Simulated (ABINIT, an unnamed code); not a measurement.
# NaH (Fm-3m): G0W0 with ABINIT, start to end, part 2 of 3

Wanted: ground state, empty states, screening and self-energy for NaH (Fm-3m).

ABINIT 10.8.3.22 (patched build); PBE and many-body steps on it, plane waves. Known limits of the many-body steps: not at the basis limit; coarse k mesh.

So far. Step 2 (Ground state): The gap is indirect, with the least direct gap 0.88 eV higher.

## 3. Bands along the symmetry lines

Level of this step: DFT, PBE, plane waves, norm-conserving pseudopotentials (ABINIT).

Levels along a band path, at the cheap level, show where the edges lie and whether the meshes to come will hold them.

run.abi reads:

```
acell 3*1.0 Angstrom
rprim 
  -0.000000000000 2.386421665200 2.386421665200
  2.386421665200 -0.000000000000 2.386421665200
  2.386421665200 2.386421665200 -0.000000000000
ntypat 2
znucl 11 1
natom 2
typat 1 2
xred 
  0.000000000000 0.000000000000 0.000000000000
  0.500000000000 0.500000000000 0.500000000000
pp_dirpath "pseudos"
pseudos "Na.upf, H.upf"
ecut 38
iscf -2
irdden 1
kptopt 0
nkpt 50
kpt 
  0.00000000 0.00000000 0.00000000
  0.06250000 0.00000000 0.06250000
  0.12500000 0.00000000 0.12500000
  0.18750000 0.00000000 0.18750000
  0.25000000 0.00000000 0.25000000
  0.31250000 0.00000000 0.31250000
  0.37500000 0.00000000 0.37500000
  0.43750000 0.00000000 0.43750000
  0.50000000 0.00000000 0.50000000
  0.51562500 0.03125000 0.51562500
  0.53125000 0.06250000 0.53125000
  0.54687500 0.09375000 0.54687500
  0.56250000 0.12500000 0.56250000
  0.57812500 0.15625000 0.57812500
  0.59375000 0.18750000 0.59375000
  0.60937500 0.21875000 0.60937500
  0.62500000 0.25000000 0.62500000
  0.37500000 0.37500000 0.75000000
  0.32812500 0.32812500 0.65625000
  0.28125000 0.28125000 0.56250000
  0.23437500 0.23437500 0.46875000
  0.18750000 0.18750000 0.37500000
  0.14062500 0.14062500 0.28125000
  0.09375000 0.09375000 0.18750000
  0.04687500 0.04687500 0.09375000
  0.00000000 0.00000000 0.00000000
  0.06250000 0.06250000 0.06250000
  0.12500000 0.12500000 0.12500000
  0.18750000 0.18750000 0.18750000
  0.25000000 0.25000000 0.25000000
  0.31250000 0.31250000 0.31250000
  0.37500000 0.37500000 0.37500000
  0.43750000 0.43750000 0.43750000
  0.50000000 0.50000000 0.50000000
  0.50000000 0.46875000 0.53125000
  0.50000000 0.43750000 0.56250000
  0.50000000 0.40625000 0.59375000
  0.50000000 0.37500000 0.62500000
  0.50000000 0.34375000 0.65625000
  0.50000000 0.31250000 0.68750000
  0.50000000 0.28125000 0.71875000
  0.50000000 0.25000000 0.75000000
  0.50000000 0.21875000 0.71875000
  0.50000000 0.18750000 0.68750000
  0.50000000 0.15625000 0.65625000
  0.50000000 0.12500000 0.62500000
  0.50000000 0.09375000 0.59375000
  0.50000000 0.06250000 0.56250000
  0.50000000 0.03125000 0.53125000
  0.50000000 0.00000000 0.50000000
istwfk *1
nband 12
nbdbuf 2
tolwfr 1e-08
nstep 40
prtwf 0
prtvol 0
indata_prefix "in"
outdata_prefix "out"
tmpdata_prefix "tmp"
```

The run is started by

```sh
$ abinit run.abi > log
```

Numbers of over 12 decimals in the logs are rounded to 6 here.

Log:

```text
.Version 10.8.3.22 of ABINIT. v10.8.2 released Aug 2026.

 Symmetries : space group Fm -3 m (#225); Bravais cF (face-center cubic)
[... echo of the input left out ...]
== DATASET  1 ==================================================================
-   mpi_nproc: 1, omp_nthreads: -1 (-1 if OMP is not activated)

--- !DatasetInfo
iteration_state: {dtset: 1, }
dimensions: {natom: 2, nkpt: 50, mband: 12, nsppol: 1, nspinor: 1, nspden: 1, mpw: 2085, }
cutoff_energies: {ecut:  38.0, pawecutdg:  -1.0, }
electrons: {nelect:   1.00000000E+01, charge:   0.00000000E+00, occopt:   1.00000000E+00, tsmear:   1.00000000E-02, }

 Real(R)+Recip(G) space primitive vectors, cartesian coordinates (Bohr,Bohr^-1):
 R(1)=  0.0000000  4.5096834  4.5096834  G(1)= -0.1108725  0.1108725  0.1108725
 R(2)=  4.5096834  0.0000000  4.5096834  G(2)=  0.1108725 -0.1108725  0.1108725
 R(3)=  4.5096834  4.5096834  0.0000000  G(3)=  0.1108725  0.1108725 -0.1108725
 Unit cell volume ucvol=  1.8342906E+02 bohr^3
 Angles (23,13,12)=  6.00000000E+01  6.00000000E+01  6.00000000E+01 degrees

 getcut: wavevector=  0.0000  0.0000  0.0000  ngfft=  36  36  36
         ecut(hartree)=     38.000   => boxcut(ratio)=   2.03416

--- Pseudopotential description ------------------------------------------------
- Na Generated using ONCVPSP code by D. R. Hamann
- 11.00000   9.00000  171031                  znucl, zion, pspdat
12 -101130 1 -1 1992                          pspcod,pspxc,lmax,lloc,mmax
     nproj     2     2
  pspatm : epsatm=    9.36084378
         --- l  ekb(1:nproj) -->
             0    2.667291   -0.676599
             1   -6.743718   -2.407365
 pspatm: atomic psp has been read  and splines computed

- H Generated using ONCVPSP code by D. R. Hamann
-  1.00000   1.00000  171031                  znucl, zion, pspdat
12 -101130 1 -1 1166                          pspcod,pspxc,lmax,lloc,mmax
     nproj     2     1
  pspatm : epsatm=    0.36186929
         --- l  ekb(1:nproj) -->
             0   -1.701123   -0.534484
             1   -0.503321
 pspatm: atomic psp has been read  and splines computed

--------------------------------------------------------------------------------

================================================================================
 prteigrs : about to open file out_EIG
 Non-SCF case, kpt    1 (  0.00000  0.00000  0.00000), residuals and eigenvalues=
  2.66E-09  7.76E-10  1.79E-09  3.84E-09  5.73E-10  3.93E-09  3.84E-09  6.07E-09
  5.81E-09  8.46E-09  4.30E-09  1.03E-07
 -1.8628E+00 -8.2977E-01 -8.2977E-01 -8.2977E-01 -1.5514E-01  3.7653E-01
  5.6757E-01  5.6757E-01  5.6757E-01  5.9999E-01  5.9999E-01  5.9999E-01
 Non-SCF case, kpt    2 (  0.06250  0.00000  0.06250), residuals and eigenvalues=
  2.54E-09  2.83E-09  7.32E-10  3.27E-09  3.30E-10  7.50E-10  7.75E-10  3.23E-09
  4.81E-09  4.80E-09  2.13E-09  1.05E-08
 -1.8628E+00 -8.2991E-01 -8.2982E-01 -8.2982E-01 -1.5174E-01  3.6587E-01
[...]
Non-SCF case, kpt    3 (  0.12500  0.00000  0.12500), residuals and eigenvalues=
  3.71E-09  2.93E-09  2.27E-09  7.39E-09  6.19E-10  4.18E-10  9.71E-09  1.72E-09
  4.22E-09  3.23E-09  2.82E-05  2.86E-07
[...]
Non-SCF case, kpt   49 (  0.50000  0.03125  0.53125), residuals and eigenvalues=
[...]
Non-SCF case, kpt   50 (  0.50000  0.00000  0.50000), residuals and eigenvalues=
[...]
-1.8624E+00 -8.3321E-01 -8.3107E-01 -8.3107E-01 -2.5251E-02  1.5457E-01
  3.5667E-01  3.8227E-01  3.8227E-01  4.2878E-01  8.7947E-01  9.4683E-01

--- !ResultsGS
iteration_state: {dtset: 1, }
comment   : Summary of ground state results
lattice_vectors:
- [ -0.0000000,   4.5096834,   4.5096834, ]
- [  4.5096834,  -0.0000000,   4.5096834, ]
- [  4.5096834,   4.5096834,  -0.0000000, ]
lattice_lengths: [   6.37766,    6.37766,    6.37766, ]
lattice_angles: [ 60.000,  60.000,  60.000, ] # degrees, (23, 13, 12)
lattice_volume:   1.8342906E+02
convergence: {deltae:  0.000E+00, res2:  0.000E+00, residm:  9.881E-09, diffor:  0.000E+00, }
etotal    :  -4.63113239E+01
entropy   :   0.00000000E+00
fermie    :  -1.85221226E-02
cartesian_stress_tensor: null
pressure_GPa: null
xred      :
- [  0.0000E+00,   0.0000E+00,   0.0000E+00, Na]
- [  5.0000E-01,   5.0000E-01,   5.0000E-01,  H]
cartesian_forces: null
force_length_stats: {min: null, max: null, mean: null, }

 Integrated electronic density in atomic spheres:
 ------------------------------------------------
 Atom  Sphere_radius  Integrated_density
    1        2.00000          7.95583987
    2        2.00000          1.20983588
================================================================================

 ----iterations are completed or convergence reached----

 Mean square residual over all n,k,spin=   33.167E-10; max=  98.808E-10
 reduced coordinates (array xred) for    2 atoms
       0.000000000000      0.000000000000      0.000000000000
       0.500000000000      0.500000000000      0.500000000000

 cartesian coordinates (angstrom) at end:
[...]
length scales=  1.889726125908  1.889726125908  1.889726125908 bohr
              =  1.000000000000  1.000000000000  1.000000000000 angstroms
 prteigrs : about to open file out_EIG
 Eigenvalues (hartree) for nkpt=  50  k points:
 kpt#   1, nband= 12, wtk=  1.00000, kpt=  0.0000  0.0000  0.0000 (reduced coord)
[...]
kpt#   2, nband= 12, wtk=  1.00000, kpt=  0.0625  0.0000  0.0625 (reduced coord)
[...]
kpt#   3, nband= 12, wtk=  1.00000, kpt=  0.1250  0.0000  0.1250 (reduced coord)
[...]
kpt#  49, nband= 12, wtk=  1.00000, kpt=  0.5000  0.0313  0.5313 (reduced coord)
  -1.86239   -0.83320   -0.83109   -0.83108   -0.02501    0.15538    0.34004    0.37331
   0.40075    0.43954    0.87549    0.94019
 kpt#  50, nband= 12, wtk=  1.00000, kpt=  0.5000  0.0000  0.5000 (reduced coord)
  -1.86239   -0.83321   -0.83107   -0.83107   -0.02525    0.15457    0.35667    0.38227
   0.38227    0.42878    0.87947    0.94683

== END DATASET(S) ==============================================================
================================================================================

 -outvars: echo values of variables after computation  --------
            nband          12
             nkpt          50
          spgroup         225
 [... the other variables as echoed above ...]

 Calculation completed.
```

Numbers from this step:

```
gap                        : 3.829 eV
k of the valence top       : 0.5, 0.25, 0.75
k of the conduction bottom : 0.5, 0.5, 0.5
least direct gap           : 4.708 eV
```

The gap is 3.829 eV, as in the run before at this level.

The electronic bands at the labelled points (eV, zero at the top of the highest filled band; v1 is the highest filled band, c1 the lowest empty one):

| point | v4 | v3 | v2 | v1 | c1 | c2 | c3 | c4 |
| --- | --- | --- | --- | --- | --- | --- | --- | --- |
| Γ | -22.08 | -22.08 | -22.08 | -3.72 | 10.75 | 15.95 | 15.95 | 15.95 |
| halfway | -22.12 | -22.09 | -22.09 | -2.34 | 7.67 | 11.84 | 12.22 | 12.22 |
| X | -22.17 | -22.11 | -22.11 | -0.18 | 4.71 | 10.21 | 10.91 | 10.91 |
| halfway | -22.16 | -22.12 | -22.11 | -0.14 | 4.89 | 8.29 | 11.06 | 11.50 |
| U | -22.15 | -22.13 | -22.10 | -0.12 | 5.42 | 6.49 | 11.51 | 12.12 |
| jump to K | -22.15 | -22.13 | -22.10 | -0.12 | 5.42 | 6.49 | 11.51 | 12.12 |
| halfway | -22.14 | -22.10 | -22.08 | -2.18 | 7.15 | 9.23 | 14.37 | 14.60 |
| Γ | -22.08 | -22.08 | -22.08 | -3.72 | 10.75 | 15.95 | 15.95 | 15.95 |
| halfway | -22.13 | -22.08 | -22.08 | -2.66 | 7.41 | 11.80 | 14.30 | 14.30 |
| L | -22.18 | -22.09 | -22.09 | -0.88 | 3.83 | 11.04 | 13.66 | 13.66 |
| halfway | -22.16 | -22.11 | -22.10 | -0.50 | 4.63 | 7.97 | 11.28 | 15.29 |
| W | -22.14 | -22.14 | -22.11 | 0.00 | 6.13 | 6.13 | 8.60 | 16.82 |
| halfway | -22.16 | -22.12 | -22.11 | -0.09 | 5.06 | 7.94 | 9.37 | 13.98 |
| X | -22.17 | -22.11 | -22.11 | -0.18 | 4.71 | 10.21 | 10.91 | 10.91 |

The electronic bands as a text plot (rows in eV, shown from -8.0 to 9.8 only):

```
    9.5 |  ++         +         +  ++    ++         +   +    ++++
    8.7 |    +                             +         +   ++++ +
    8.0 |     ++       ++     ++ ++                   +      +
    7.2 |                +  ++  +           +          +    +
    6.5 |       ++        +   ++                        ++++
    5.7 |         +       ++++               ++         ++ ++
    5.0 |          +++++++                     +       +     ++++
    4.3 |                                       +   +++
    3.5 |                                        +++
    2.8 |
    2.0 |
    1.3 |
    0.5 |
   -0.2 |          *********                          ***********
   -0.9 |         *         **                  ******
   -1.7 |       **            **               *
   -2.4 |     **                *           ***
   -3.2 |  ***                   ****    ***
   -3.9 |**                          ****
   -4.7 |
   -5.4 |
   -6.1 |
   -6.9 |
   -7.6 |
         Γ           X  U|K            Γ         L        W     X
```

## 4. Empty states on the mesh, 4×4×4 mesh, 94 bands

The sums over transitions need many empty states on a uniform mesh; this step solves for them.

run.abi reads:

```
acell 3*1.0 Angstrom
rprim 
  -0.000000000000 2.386421665200 2.386421665200
  2.386421665200 -0.000000000000 2.386421665200
  2.386421665200 2.386421665200 -0.000000000000
ntypat 2
znucl 11 1
natom 2
typat 1 2
xred 
  0.000000000000 0.000000000000 0.000000000000
  0.500000000000 0.500000000000 0.500000000000
pp_dirpath "pseudos"
pseudos "Na.upf, H.upf"
ecut 38
ngkpt 4 4 4
nshiftk 1
shiftk 0 0 0
kptopt 1
chksymbreak 0
iscf -2
irdden 1
istwfk *1
nband 94
nbdbuf 8
tolwfr 1e-09
nstep 60
prtvol 0
indata_prefix "in"
outdata_prefix "out"
tmpdata_prefix "tmp"
```

The run is started by

```sh
$ abinit run.abi > log
```

Log:

```text
.Version 10.8.3.22 of ABINIT. v10.8.2 released Aug 2026.

 Symmetries : space group Fm -3 m (#225); Bravais cF (face-center cubic)
[... echo of the input left out ...]
== DATASET  1 ==================================================================
-   mpi_nproc: 1, omp_nthreads: -1 (-1 if OMP is not activated)

--- !DatasetInfo
iteration_state: {dtset: 1, }
dimensions: {natom: 2, nkpt: 8, mband: 94, nsppol: 1, nspinor: 1, nspden: 1, mpw: 2085, }
cutoff_energies: {ecut:  38.0, pawecutdg:  -1.0, }
electrons: {nelect:   1.00000000E+01, charge:   0.00000000E+00, occopt:   1.00000000E+00, tsmear:   1.00000000E-02, }

 Real(R)+Recip(G) space primitive vectors, cartesian coordinates (Bohr,Bohr^-1):
 R(1)=  0.0000000  4.5096834  4.5096834  G(1)= -0.1108725  0.1108725  0.1108725
 R(2)=  4.5096834  0.0000000  4.5096834  G(2)=  0.1108725 -0.1108725  0.1108725
 R(3)=  4.5096834  4.5096834  0.0000000  G(3)=  0.1108725  0.1108725 -0.1108725
 Unit cell volume ucvol=  1.8342906E+02 bohr^3
 Angles (23,13,12)=  6.00000000E+01  6.00000000E+01  6.00000000E+01 degrees

 getcut: wavevector=  0.0000  0.0000  0.0000  ngfft=  36  36  36
         ecut(hartree)=     38.000   => boxcut(ratio)=   2.03416

--- Pseudopotential description ------------------------------------------------
- Na Generated using ONCVPSP code by D. R. Hamann
- 11.00000   9.00000  171031                  znucl, zion, pspdat
12 -101130 1 -1 1992                          pspcod,pspxc,lmax,lloc,mmax
     nproj     2     2
  pspatm : epsatm=    9.36084378
         --- l  ekb(1:nproj) -->
             0    2.667291   -0.676599
             1   -6.743718   -2.407365
 pspatm: atomic psp has been read  and splines computed

- H Generated using ONCVPSP code by D. R. Hamann
-  1.00000   1.00000  171031                  znucl, zion, pspdat
12 -101130 1 -1 1166                          pspcod,pspxc,lmax,lloc,mmax
     nproj     2     1
  pspatm : epsatm=    0.36186929
         --- l  ekb(1:nproj) -->
             0   -1.701123   -0.534484
             1   -0.503321
 pspatm: atomic psp has been read  and splines computed

--------------------------------------------------------------------------------

================================================================================
 prteigrs : about to open file out_EIG
 Non-SCF case, kpt    1 (  0.00000  0.00000  0.00000), residuals and eigenvalues=
  1.63E-10  1.12E-10  3.12E-10  4.38E-10  1.62E-10  2.31E-10  9.94E-11  1.08E-10
  1.96E-10  7.21E-11  1.69E-10  5.47E-10  5.76E-11  1.16E-10  1.55E-10  9.75E-11
  1.30E-10  7.19E-10  1.34E-10  1.12E-10  1.26E-10  5.13E-10  1.23E-10  2.79E-10
[...]
5.38E-10  1.80E-06  6.06E-10  2.33E-09  2.96E-06  1.70E-07
 -1.8628E+00 -8.2977E-01 -8.2977E-01 -8.2977E-01 -1.5514E-01  3.7653E-01
  5.6757E-01  5.6757E-01  5.6757E-01  5.9999E-01  5.9999E-01  5.9999E-01
[...]
4.4182E+00  4.4551E+00  4.4551E+00  4.4551E+00  4.4727E+00  4.4727E+00
  4.4731E+00  4.4731E+00  4.4731E+00  4.5126E+00
 prteigrs : prtvol=0 or 1, do not print more k-points.

--- !ResultsGS
iteration_state: {dtset: 1, }
comment   : Summary of ground state results
lattice_vectors:
- [ -0.0000000,   4.5096834,   4.5096834, ]
- [  4.5096834,  -0.0000000,   4.5096834, ]
- [  4.5096834,   4.5096834,  -0.0000000, ]
lattice_lengths: [   6.37766,    6.37766,    6.37766, ]
lattice_angles: [ 60.000,  60.000,  60.000, ] # degrees, (23, 13, 12)
lattice_volume:   1.8342906E+02
convergence: {deltae:  0.000E+00, res2:  0.000E+00, residm:  9.953E-10, diffor:  0.000E+00, }
etotal    :  -4.63113239E+01
entropy   :   0.00000000E+00
fermie    :  -1.85221226E-02
cartesian_stress_tensor: null
pressure_GPa: null
xred      :
- [  0.0000E+00,   0.0000E+00,   0.0000E+00, Na]
- [  5.0000E-01,   5.0000E-01,   5.0000E-01,  H]
cartesian_forces: null
force_length_stats: {min: null, max: null, mean: null, }

 Integrated electronic density in atomic spheres:
 ------------------------------------------------
 Atom  Sphere_radius  Integrated_density
    1        2.00000          7.95583987
    2        2.00000          1.20983588
================================================================================

 ----iterations are completed or convergence reached----

 Mean square residual over all n,k,spin=   32.518E-11; max=  99.534E-11
 reduced coordinates (array xred) for    2 atoms
       0.000000000000      0.000000000000      0.000000000000
       0.500000000000      0.500000000000      0.500000000000

 cartesian coordinates (angstrom) at end:
    1      0.000000     0.000000     0.000000
    2      2.386422     2.386422     2.386422
 length scales=  1.889726125908  1.889726125908  1.889726125908 bohr
              =  1.000000000000  1.000000000000  1.000000000000 angstroms
 prteigrs : about to open file out_EIG
 Eigenvalues (hartree) for nkpt=   8  k points:
 kpt#   1, nband= 94, wtk=  0.01563, kpt=  0.0000  0.0000  0.0000 (reduced coord)
[...]
4.21870    4.21870    4.24174    4.24174    4.24174    4.30994    4.34458    4.39814
   4.39814    4.39814    4.41819    4.41819    4.41819    4.45511    4.45511    4.45511
   4.47271    4.47271    4.47312    4.47312    4.47313    4.51260
 prteigrs : prtvol=0 or 1, do not print more k-points.

== END DATASET(S) ==============================================================
================================================================================

 -outvars: echo values of variables after computation  --------
            nband          94
             nkpt           8
          spgroup         225
 [... the other variables as echoed above ...]

 Calculation completed.
```

Numbers from this step:

```
gap                                                           : 3.829 eV
k of the valence top                                          : -0.25, 0.5, 0.25
k of the conduction bottom                                    : 0.5, 0, 0
least direct gap                                              : 4.708 eV
k points computed                                             : 8
lowest point of the top converged band, above the valence top : 110.5533 eV
```

On this mesh the gap is 3.829 eV.

## 5. Screening, 4×4×4 mesh, 86 bands, screening to 217.7 eV

The RPA dielectric matrix is built and inverted for each q.

This step: RPA screening on PBE, plane waves, norm-conserving pseudopotentials.

Changes to run.abi since step 4:

```diff
@@ -20,10 +20,11 @@
 chksymbreak 0
-iscf -2
-irdden 1
 istwfk *1
-nband 94
-nbdbuf 8
-tolwfr 1e-09
-nstep 60
-prtvol 0
+occopt 1
+irdwfk 1
+optdriver 3
+nband 86
+ecuteps 8
+inclvkb 2
+awtr 1
+symchi 1
 indata_prefix "in"
```

The run is started by

```sh
$ abinit run.abi > log
```

Log:

```text
.Version 10.8.3.22 of ABINIT. v10.8.2 released Aug 2026.

 Symmetries : space group Fm -3 m (#225); Bravais cF (face-center cubic)
[... echo of the input left out ...]
== DATASET  1 ==================================================================
-   mpi_nproc: 1, omp_nthreads: -1 (-1 if OMP is not activated)

--- !DatasetInfo
iteration_state: {dtset: 1, }
dimensions: {natom: 2, nkpt: 8, mband: 86, nsppol: 1, nspinor: 1, nspden: 1, mpw: 2085, }
cutoff_energies: {ecut:  38.0, pawecutdg:  -1.0, }
electrons: {nelect:   1.00000000E+01, charge:   0.00000000E+00, occopt:   1.00000000E+00, tsmear:   1.00000000E-02, }

 SCREENING: Calculation of the susceptibility and dielectric matrices

 Based on a program developped by R.W. Godby, V. Olevano, G. Onida, and L. Reining.
 Incorporated in ABINIT by V. Olevano, G.-M. Rignanese, and M. Torrent.
.Using double precision arithmetic ; gwpc =  8

[... cell and pseudopotentials left out ...]
--------------------------------------------------------------------------------

 ==== K-mesh for the wavefunctions ====
 Number of points in the irreducible wedge :     8
[... list of points left out ...]
 Together with 48 symmetry operations and time-reversal symmetry
 yields    64 points in the full Brillouin Zone.

 ==== Q-mesh for the screening function ====
 Number of points in the irreducible wedge :     8
[... list of points left out ...]
 Together with 48 symmetry operations and time-reversal symmetry
 yields    64 points in the full Brillouin Zone.

 setmesh: FFT mesh size selected  =    25x   25x   25
          total number of points  =        15625

 vcoul_init : cutoff-mode = AUXILIARY_FUNCTION
 q-points for optical limit:   1
     1)      0.000010    0.000020    0.000030

- screening: taking advantage of time-reversal symmetry
- Maximum band index for partially occupied states nbvw = 5
- Remaining bands to be divided among processors   nbcw = 81
- Number of bands treated by each node ~81

 Number of electrons calculated from density =   10.0000; Expected =   10.0000
 average of density, n =  0.054517
 r_s =    1.6360
 omega_plasma =   22.5228 [eV]

 calculating chi0 at frequencies [eV] :
  1    0.000000E+00    0.000000E+00
  2    0.000000E+00    2.252276E+01

--------------------------------------------------------------------------------
  q-point number  1        q = ( 0.000000, 0.000000, 0.000000) [r.l.u.]
--------------------------------------------------------------------------------
[... chi0 elements left out ...]
 For q-point:  0.000010 0.000020 0.000030
  dielectric constant =   2.8923
  dielectric constant without local fields =   3.2004

  Average fulfillment of the sum rule on Im[epsilon] for q-point    1 :     64.36  [%]
[... wings left out ...]
  q-point number  2        q = ( 0.250000, 0.000000, 0.000000) [r.l.u.]
--------------------------------------------------------------------------------
[... chi0 elements left out ...]
  Average fulfillment of the sum rule on Im[epsilon] for q-point    2 :     75.25  [%]

 [... 6 further q-points ...]
```

This step gave:

* ε∞ with local fields, on this mesh, along the program's q direction: 2.892
* the same without local fields: 3.200
* plasma frequency: 22.52 eV
* plane waves in the screening matrix: 181

Local fields lower ε∞ by 10 %. On a Γ-centred mesh this coarse the value itself is usually too large, while a short band sum pulls it down.

(Part 2 of 3 ends here.)

[Paths, hosts, dates, memory and timing lines, banners, echoed tables and standing remarks are left out of the program output.]

[Logs are printed without paths, hosts, clocks, repeated set-up lines and the standing remarks that a program may print on its own settings, such as how far it seeks lower states.]

[Runs of the session that timed out or met a known fault of the program may be left out.]

[Hosts, paths, dates, database ids (printed as entryN), source tags and the programs' standing remarks are cut or masked in the printed files.]

[G0W0 gaps are taken among the corrected bands and points alone; a level outside them can change the order at an edge.]

[Where the unnamed code stands beside ABINIT at settings called matched, ABINIT's density can come from a denser mesh and the files from another edition; pairs whose starting gaps differed by over 0.03 eV were left out, so agreement reads better than it is.]
